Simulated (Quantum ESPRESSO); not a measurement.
# Band extrema and thermoelectric coefficients of CaF2 (Fluorite)

Aim: where do the bands of CaF2 (Fluorite) have their extrema, how heavy are electrons and holes, and what Seebeck coefficient follows?

Method: DFT LDA, scalar-relativistic, plane waves, PseudoDojo norm-conserving pseudopotentials, in Quantum ESPRESSO 7.5.

## Step 1: Set-up

The structure is cubic, space group Fm-3m (No. 225). Conventional cell: a = 5.462 Å, b = 5.462 Å, c = 5.462 Å, α = 90.00°, β = 90.00°, γ = 90.00°. Ca has 8 F at 2.37 Å nearest. Nearest to F lie 4 Ca at 2.37 Å. Farther neighbours and most contacts between anions are not listed.

As a file:

```cif
data_structure
_symmetry_space_group_name_H-M 'P 1'
_symmetry_Int_Tables_number 1
_cell_length_a 3.8622
_cell_length_b 3.8622
_cell_length_c 3.8622
_cell_angle_alpha 60.000
_cell_angle_beta 60.000
_cell_angle_gamma 60.000
_cell_volume 40.74
loop_
_atom_site_label
_atom_site_type_symbol
_atom_site_fract_x
_atom_site_fract_y
_atom_site_fract_z
_atom_site_occupancy
Ca1 Ca 0.00000 0.00000 0.00000 1
F2 F 0.25000 0.25000 0.25000 1
F3 F 0.75000 0.75000 0.75000 1
```

## Step 2: A first look on a coarse mesh

A cheap first run: it tells metal from semiconductor and sets the mesh and the occupations of what follows.

Contents of probe.in:

```
 &control
    calculation='scf',
    prefix='x',
    outdir='./tmp',
    pseudo_dir='./pseudo',
    tprnfor=.true.,
    tstress=.true.,
    verbosity='high',
 /
 &system
    ibrav=0,
    nat=3,
    ntyp=2,
    ecutwfc=84.0,
    occupations='smearing',
    smearing='gaussian',
    degauss=0.01,
 /
 &electrons
    conv_thr=1.0d-07,
    mixing_beta=0.7,
    electron_maxstep=100,
 /
ATOMIC_SPECIES
 Ca     40.0780  Ca.upf
 F      18.9984  F.upf
CELL_PARAMETERS angstrom
     0.000000000    2.731000000    2.731000000
     2.731000000    0.000000000    2.731000000
     2.731000000    2.731000000    0.000000000
ATOMIC_POSITIONS crystal
 Ca     0.000000000   0.000000000   0.000000000
 F      0.250000000   0.250000000   0.250000000
 F      0.750000000   0.750000000   0.750000000
K_POINTS automatic
 6 6 6 0 0 0
```

On the command line:

```bash
$ OMP_NUM_THREADS=1 mpirun -n 8 pw.x -nk 8 -in probe.in > probe.out
```

Output:

```text
Program PWSCF v.7.5

     This program is part of the open-source Quantum ESPRESSO suite
     for quantum simulation of materials; please cite
         "P. Giannozzi et al., J. Phys.:Condens. Matter 21 395502 (2009);
         "P. Giannozzi et al., J. Phys.:Condens. Matter 29 465901 (2017);
         "P. Giannozzi et al., J. Chem. Phys. 152 154105 (2020);
     in publications or presentations arising from this work. More details at

     Message from routine setup:
     using ibrav=0 with symmetry is DISCOURAGED, use correct ibrav instead

     G-vector sticks info
     --------------------
     sticks:   dense  smooth     PW     G-vecs:    dense   smooth      PW
     Sum        1237    1237    361                28571    28571    4573

     Using Slab Decomposition

     bravais-lattice index     =            0
     lattice parameter (alat)  =       7.2985  a.u.
     unit-cell volume          =     274.9107 (a.u.)^3
     number of atoms/cell      =            3
     number of atomic types    =            2
     number of electrons       =        24.00
     number of Kohn-Sham states=           16
     kinetic-energy cutoff     =      84.0000  Ry
     charge density cutoff     =     336.0000  Ry
     scf convergence threshold =      1.0E-07
     mixing beta               =       0.7000
     number of iterations used =            8  plain     mixing
     Exchange-correlation= SLA  PW   NOGX NOGC
                           (   1   4   0   0   0   0   0)

     celldm(1)=   7.298533  celldm(2)=   0.000000  celldm(3)=   0.000000
     celldm(4)=   0.000000  celldm(5)=   0.000000  celldm(6)=   0.000000

     crystal axes: (cart. coord. in units of alat)
               a(1) = (   0.000000   0.707107   0.707107 )
               a(2) = (   0.707107   0.000000   0.707107 )
               a(3) = (   0.707107   0.707107   0.000000 )

     reciprocal axes: (cart. coord. in units 2 pi/alat)
               b(1) = ( -0.707107  0.707107  0.707107 )
               b(2) = (  0.707107 -0.707107  0.707107 )
               b(3) = (  0.707107  0.707107 -0.707107 )

     PseudoPot. # 1 for Ca read from file:
     ./pseudo/Ca.upf
     Pseudo is Norm-conserving + core correction, Zval = 10.0
     Using radial grid of 1724 points,  6 beta functions with:
                l(1) =   0
                l(2) =   0
                l(3) =   1
                l(4) =   1
                l(5) =   2
                l(6) =   2

     PseudoPot. # 2 for F  read from file:
     ./pseudo/F.upf
     Pseudo is Norm-conserving + core correction, Zval =  7.0
     Using radial grid of  824 points,  5 beta functions with:
                l(1) =   0
                l(2) =   0
                l(3) =   1
                l(4) =   1
                l(5) =   2

     atomic species   valence    mass     pseudopotential
     Ca               10.00    40.07800     Ca( 1.00)
     F                 7.00    18.99840     F ( 1.00)

     48 Sym. Ops., with inversion, found

                                    s                        frac. trans.

      isym =  1     identity

 cryst.   s( 1) = (     1          0          0      )
                  (     0          1          0      )
                  (     0          0          1      )

 cart.    s( 1) = (  1.0000000 -0.0000000  0.0000000 )
                  ( -0.0000000  1.0000000  0.0000000 )
                  ( -0.0000000  0.0000000  1.0000000 )

      isym =  2     180 deg rotation - cart. axis [0,0,1]

 cryst.   s( 2) = (     0          1         -1      )
                  (     1          0         -1      )
                  (     0          0         -1      )

 cart.    s( 2) = ( -1.0000000  0.0000000  0.0000000 )
                  (  0.0000000 -1.0000000  0.0000000 )
                  (  0.0000000 -0.0000000  1.0000000 )

      isym =  3     180 deg rotation - cart. axis [0,1,0]

 cryst.   s( 3) = (     0         -1          1      )
                  (     0         -1          0      )
                  (     1         -1          0      )

 cart.    s( 3) = ( -1.0000000 -0.0000000 -0.0000000 )
                  (  0.0000000  1.0000000 -0.0000000 )
                  (  0.0000000  0.0000000 -1.0000000 )

      isym =  4     180 deg rotation - cart. axis [1,0,0]

 cryst.   s( 4) = (    -1          0          0      )
                  (    -1          0          1      )
                  (    -1          1          0      )

 cart.    s( 4) = (  1.0000000  0.0000000 -0.0000000 )
                  ( -0.0000000 -1.0000000 -0.0000000 )
                  ( -0.0000000 -0.0000000 -1.0000000 )

      isym =  5     180 deg rotation - cart. axis [1,1,0]

 cryst.   s( 5) = (    -1          0          1      )
[...]
cart.    s( 5) = ( -0.0000000  1.0000000 -0.0000000 )
[...]
isym =  6     180 deg rotation - cart. axis [1,-1,0]

 cryst.   s( 6) = (     0         -1          0      )
[...]
cart.    s( 6) = (  0.0000000 -1.0000000 -0.0000000 )
[...]
isym =  7      90 deg rotation - cart. axis [0,0,-1]

 cryst.   s( 7) = (     0          1          0      )
[...]
cart.    s( 7) = (  0.0000000  1.0000000  0.0000000 )
[...]
isym =  8      90 deg rotation - cart. axis [0,0,1]

 cryst.   s( 8) = (     1          0         -1      )
[...]
cart.    s( 8) = ( -0.0000000 -1.0000000  0.0000000 )
[...]
isym =  9     180 deg rotation - cart. axis [1,0,1]

 cryst.   s( 9) = (    -1          1          0      )
[...]
cart.    s( 9) = (  0.0000000  0.0000000  1.0000000 )
[...]
isym = 10     180 deg rotation - cart. axis [-1,0,1]

 cryst.   s(10) = (     0          0         -1      )
[...]
cart.    s(10) = ( -0.0000000  0.0000000 -1.0000000 )
[...]
isym = 11      90 deg rotation - cart. axis [0,1,0]

 cryst.   s(11) = (     0          0          1      )
[...]
cart.    s(11) = ( -0.0000000 -0.0000000  1.0000000 )
[...]
isym = 12      90 deg rotation - cart. axis [0,-1,0]

 cryst.   s(12) = (     1         -1          0      )
[...]
cart.    s(12) = (  0.0000000 -0.0000000 -1.0000000 )
[...]
isym = 13     180 deg rotation - cart. axis [0,1,1]

 cryst.   s(13) = (     1          0          0      )
[...]
cart.    s(13) = ( -1.0000000  0.0000000 -0.0000000 )
[...]
occupation numbers
     1.0000   1.0000   1.0000   1.0000   1.0000   1.0000   1.0000   1.0000
     1.0000   1.0000   1.0000   1.0000   0.0000   0.0000   0.0000   0.0000

          k =-0.3536-0.3536 0.3536 (  3582 PWs)   bands (ev):

   -32.5037 -16.6763 -16.1435 -13.7649 -13.7649 -13.1620   1.4211   1.4211
     1.6473   1.7002   2.1203   2.1203  12.2515  12.2515  12.6450  13.3024

     occupation numbers
     1.0000   1.0000   1.0000   1.0000   1.0000   1.0000   1.0000   1.0000
     1.0000   1.0000   1.0000   1.0000   0.0000   0.0000   0.0000   0.0000

          k = 0.2357 0.0000-0.0000 (  3587 PWs)   bands (ev):

[...]
occupation numbers
[...]
k = 0.3536 0.1179-0.1179 (  3570 PWs)   bands (ev):

[...]
occupation numbers
[...]
k =-0.2357-0.4714 0.4714 (  3576 PWs)   bands (ev):

[...]
occupation numbers
[...]
k =-0.1179-0.3536 0.3536 (  3574 PWs)   bands (ev):

[...]
occupation numbers
[...]
k = 0.0000-0.2357 0.2357 (  3573 PWs)   bands (ev):

[...]
occupation numbers
[...]
k = 0.4714 0.0000-0.0000 (  3567 PWs)   bands (ev):

[...]
occupation numbers
[...]
k =-0.1179-0.5893 0.5893 (  3569 PWs)   bands (ev):

[...]
occupation numbers
[...]
k =-0.0000-0.4714 0.4714 (  3578 PWs)   bands (ev):

[...]
occupation numbers
[...]
k =-0.7071 0.0000 0.0000 (  3572 PWs)   bands (ev):

[...]
occupation numbers
[...]
k =-0.2357-0.4714 0.7071 (  3555 PWs)   bands (ev):

[...]
occupation numbers
[...]
k =-0.1179-0.3536 0.5893 (  3578 PWs)   bands (ev):

   -32.4947 -16.5607 -16.4350 -13.8112 -13.4354 -13.2987   0.8277   0.8622
     1.7815   1.9503   2.6246   2.6776  11.3168  12.5322  12.8041  13.0272

     occupation numbers
     1.0000   1.0000   1.0000   1.0000   1.0000   1.0000   1.0000   1.0000
     1.0000   1.0000   1.0000   1.0000   0.0000   0.0000   0.0000   0.0000

          k =-0.7071 0.2357 0.0000 (  3570 PWs)   bands (ev):

   -32.4917 -16.7170 -16.2911 -13.8347 -13.5605 -13.1471   0.4461   1.0103
     1.5937   2.2427   2.6558   2.9052  11.1012  12.5991  12.7472  13.1822

     occupation numbers
     1.0000   1.0000   1.0000   1.0000   1.0000   1.0000   1.0000   1.0000
     1.0000   1.0000   1.0000   1.0000   0.0000   0.0000   0.0000   0.0000

     the Fermi energy is     9.3547 ev

!    total energy              =    -176.20077870 Ry
     estimated scf accuracy    <       0.00000004 Ry
     smearing contrib. (-TS)   =      -0.00000000 Ry
     internal energy E=F+TS    =    -176.20077870 Ry

     The total energy is F=E-TS. E is the sum of the following terms:
     one-electron contribution =     -64.27582208 Ry
     hartree contribution      =      44.43158399 Ry
     xc contribution           =     -36.30456324 Ry
     ewald contribution        =    -120.05197736 Ry

     convergence has been achieved in   8 iterations

     Forces acting on atoms (cartesian axes, Ry/au):

     atom    1 type  1   force =     0.00000000   -0.00000000    0.00000000
     atom    2 type  2   force =    -0.00000000   -0.00000000    0.00000000
     atom    3 type  2   force =     0.00000000    0.00000000    0.00000000
     The non-local contrib.  to forces
     atom    1 type  1   force =     0.00000000   -0.00000000    0.00000000
     atom    2 type  2   force =    -0.00000000    0.00000000   -0.00000000
     atom    3 type  2   force =     0.00000000   -0.00000000    0.00000000
     The ionic contribution  to forces
     atom    1 type  1   force =     0.00000000    0.00000000    0.00000000
     atom    2 type  2   force =     0.00000000    0.00000000    0.00000000
     atom    3 type  2   force =    -0.00000000    0.00000000    0.00000000
     The local contribution  to forces
     atom    1 type  1   force =     0.00000000    0.00000000   -0.00000000
     atom    2 type  2   force =    -0.00000000   -0.00000000   -0.00000000
     atom    3 type  2   force =    -0.00000000   -0.00000000   -0.00000000
     The core correction contribution to forces
     atom    1 type  1   force =     0.00000000    0.00000000   -0.00000000
     atom    2 type  2   force =    -0.00000000    0.00000000   -0.00000000
     atom    3 type  2   force =     0.00000000   -0.00000000   -0.00000000
     The Hubbard contrib.    to forces
     atom    1 type  1   force =     0.00000000    0.00000000    0.00000000
     atom    2 type  2   force =     0.00000000    0.00000000    0.00000000
     atom    3 type  2   force =     0.00000000    0.00000000    0.00000000
     The SCF correction term to forces
     atom    1 type  1   force =     0.00000000   -0.00000000   -0.00000000
     atom    2 type  2   force =    -0.00000000    0.00000000    0.00000000
     atom    3 type  2   force =     0.00000000   -0.00000000   -0.00000000

     Total force =     0.000000     Total SCF correction =     0.000000

     Computing stress (Cartesian axis) and pressure

          total   stress  (Ry/bohr**3)                   (kbar)     P=      -67.45
  -0.00045852  -0.00000000   0.00000000          -67.45       -0.00        0.00
   0.00000000  -0.00045852   0.00000000            0.00      -67.45        0.00
   0.00000000   0.00000000  -0.00045852            0.00        0.00      -67.45

     kinetic stress (kbar)  32516.29     -0.00     -0.00
                               -0.00  32516.29      0.00
                               -0.00     -0.00  32516.29

     local   stress (kbar) -12846.21     -0.00     -0.00
                               -0.00 -12846.21     -0.00
                               -0.00     -0.00 -12846.21

     nonloc. stress (kbar)   -649.97      0.00      0.00
                                0.00   -649.97      0.00
                                0.00      0.00   -649.97

     hartree stress (kbar)   7925.13      0.00      0.00
                                0.00   7925.13      0.00
                                0.00      0.00   7925.13

     exc-cor stress (kbar)  -1234.32      0.00      0.00
                                0.00  -1234.32      0.00
                                0.00      0.00  -1234.32

     corecor stress (kbar)  -4365.06     -0.00     -0.00
                               -0.00  -4365.06     -0.00
                               -0.00     -0.00  -4365.06

     ewald   stress (kbar) -21413.32      0.00     -0.00
                                0.00 -21413.32      0.00
                               -0.00      0.00 -21413.32

     hubbard stress (kbar)      0.00      0.00      0.00
                                0.00      0.00      0.00
                                0.00      0.00      0.00

     DFT-D   stress (kbar)      0.00      0.00      0.00
[...]
XDM     stress (kbar)      0.00      0.00      0.00
[...]
dft-nl  stress (kbar)      0.00      0.00      0.00
                                0.00      0.00      0.00
                                0.00      0.00      0.00

     TS-vdW  stress (kbar)      0.00      0.00      0.00
                                0.00      0.00      0.00
                                0.00      0.00      0.00

     MDB     stress (kbar)      0.00      0.00      0.00
                                0.00      0.00      0.00
                                0.00      0.00      0.00

     3D-RISM stress (kbar)      0.00      0.00      0.00
                                0.00      0.00      0.00
                                0.00      0.00      0.00

     Writing all to output data dir ./tmp/x.save/ :
     XML data file, charge density, pseudopotentials, collected wavefunctions

   JOB DONE.
```

Elapsed: 2.3 s, on 8 MPI ranks of Intel Xeon 6975P-C (Granite Rapids), shared host; peak memory 0.08 GiB; 16 s of CPU time.

This step gave:

```yaml
free_energy: -2397.3337 eV
energy_per_atom: -799.1112 eV
volume_per_atom: 13.58 Å³
pressure: -6.745 GPa
gap_on_the_ground_state_mesh: 6.947 eV
```

The cell starts stretched (-6.7 GPa), and the mesh shows a gap of 6.95 eV.

[end of part 1 of 4]

[Launcher and loader lines and one remark on files are left out of these logs.]

[Logs are printed without paths, hosts, clocks, repeated set-up lines and the standing remarks that a program may print on its own settings, such as how far it seeks lower states.]

[Hosts, paths, dates, database ids (printed as entryN), source tags and the programs' standing remarks are cut or masked in the printed files.]
